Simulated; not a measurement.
## AlP (F-43m): pressure against volume, fitted and tested on a withheld row

The database entry behind the starting cell differs from later determinations by our own check (0.1 to 0.3 % short, probably kX units), so it need not match the best structure at ambient conditions.

System: AlP (F-43m), 1 Al and 1 P in the cell. From the study “AlP (F-43m): zone-centre modes under pressure”.

Method: DFT LDA, scalar-relativistic, plane waves, PAW; PAW set soft_1. Settings shared by all rows: cutoff 420 eV. The PAW files were made for PBE; the program adapts parts of them to the functional of the run, but their partial waves stay those of PBE, an approximation that was not tested in this session. Only the zone centre was solved, so an instability at another wavevector cannot show here.

Each row is one cell with its response, relaxed at fixed volume as far as symmetry leaves anything free; energies are extrapolated to zero smearing, and E0 is that at rest; shape and atoms are relaxed in each cell where symmetry leaves them free.

Computed values, one withheld:

```csv
volume (Å³/atom),pressure (GPa)
18.05,11.75
18.452,8.89
18.853,6.32
19.254,3.99
19.655,1.89
19.855,0.92
20.056,0.00
20.457,-1.71
20.858,?
21.259,-4.65
```

Q: Fit the rows given and predict the pressure at volume = 20.858 Å³/atom.

**Law.** The bulk modulus is B = −dP/d ln V, and it changes with volume, so the pressure is fitted as a parabola in u = ln(V/19.855). In symbols, P = c0 + c1 u + c2 u², with pressure in GPa.

**Fit.** Least squares on 9 rows gives c0 = 0.91335, c1 = -94.6089 and c2 = 197.414.

```csv
volume (Å³/atom),u,computed,fit,computed − fit
18.05,-0.09531,11.75,11.724,0.026
18.452,-0.073283,8.89,8.907,-0.017
18.853,-0.051784,6.32,6.342,-0.022
19.254,-0.030737,3.99,4.008,-0.018
19.655,-0.010124,1.89,1.891,-0.001
19.855,0,0.92,0.913,0.007
20.056,0.010072,0.00,-0.020,0.020
20.457,0.029869,-1.71,-1.736,0.026
21.259,0.068324,-4.65,-4.629,-0.021
```

At V = 19.855, where u = 0, the slope gives B = −dP/d ln V = 94.6 GPa. The fit crosses zero pressure at u = 0.00986, V = 20.05 Å³/atom.

**Prediction.** At volume = 20.858 Å³/atom, u = 0.049282, so the law predicts -3.270 GPa. The computed value is -3.26 GPa, 0.010 above the prediction (0.3 % of it). The row lies between fitted rows, so this is an interpolation. The miss is smaller than the rms residual of the fit, 0.019.

Wall times in the study that this comes from, which may hold more runs than are used here (LDA, AlP, 2 atoms, cutoff 420 eV), all on 4 threads of Arm Neoverse N1, shared host:

| run | k-mesh | runs | wall time |
| --- | --- | --- | --- |
| cell relaxation | 8×8×8 | 1 | 3.2 s |
| cell relaxation | 12×12×12 | 1 | 3.8 s |
| DFPT phonons and Raman tensors | 12×12×12 | 1 | 1.8 min |
| SCF | 12×12×12 | 9 | 1.5 to 1.8 s each |
| DFPT phonons | 12×12×12 | 9 | 26 to 30 s each |

[Logs are printed without paths, hosts, clocks, repeated set-up lines and the standing remarks that a program may print on its own settings, such as how far it seeks lower states.]

[Hosts, paths, dates, database ids (printed as entryN), source tags and the programs' standing remarks are cut or masked in the printed files.]
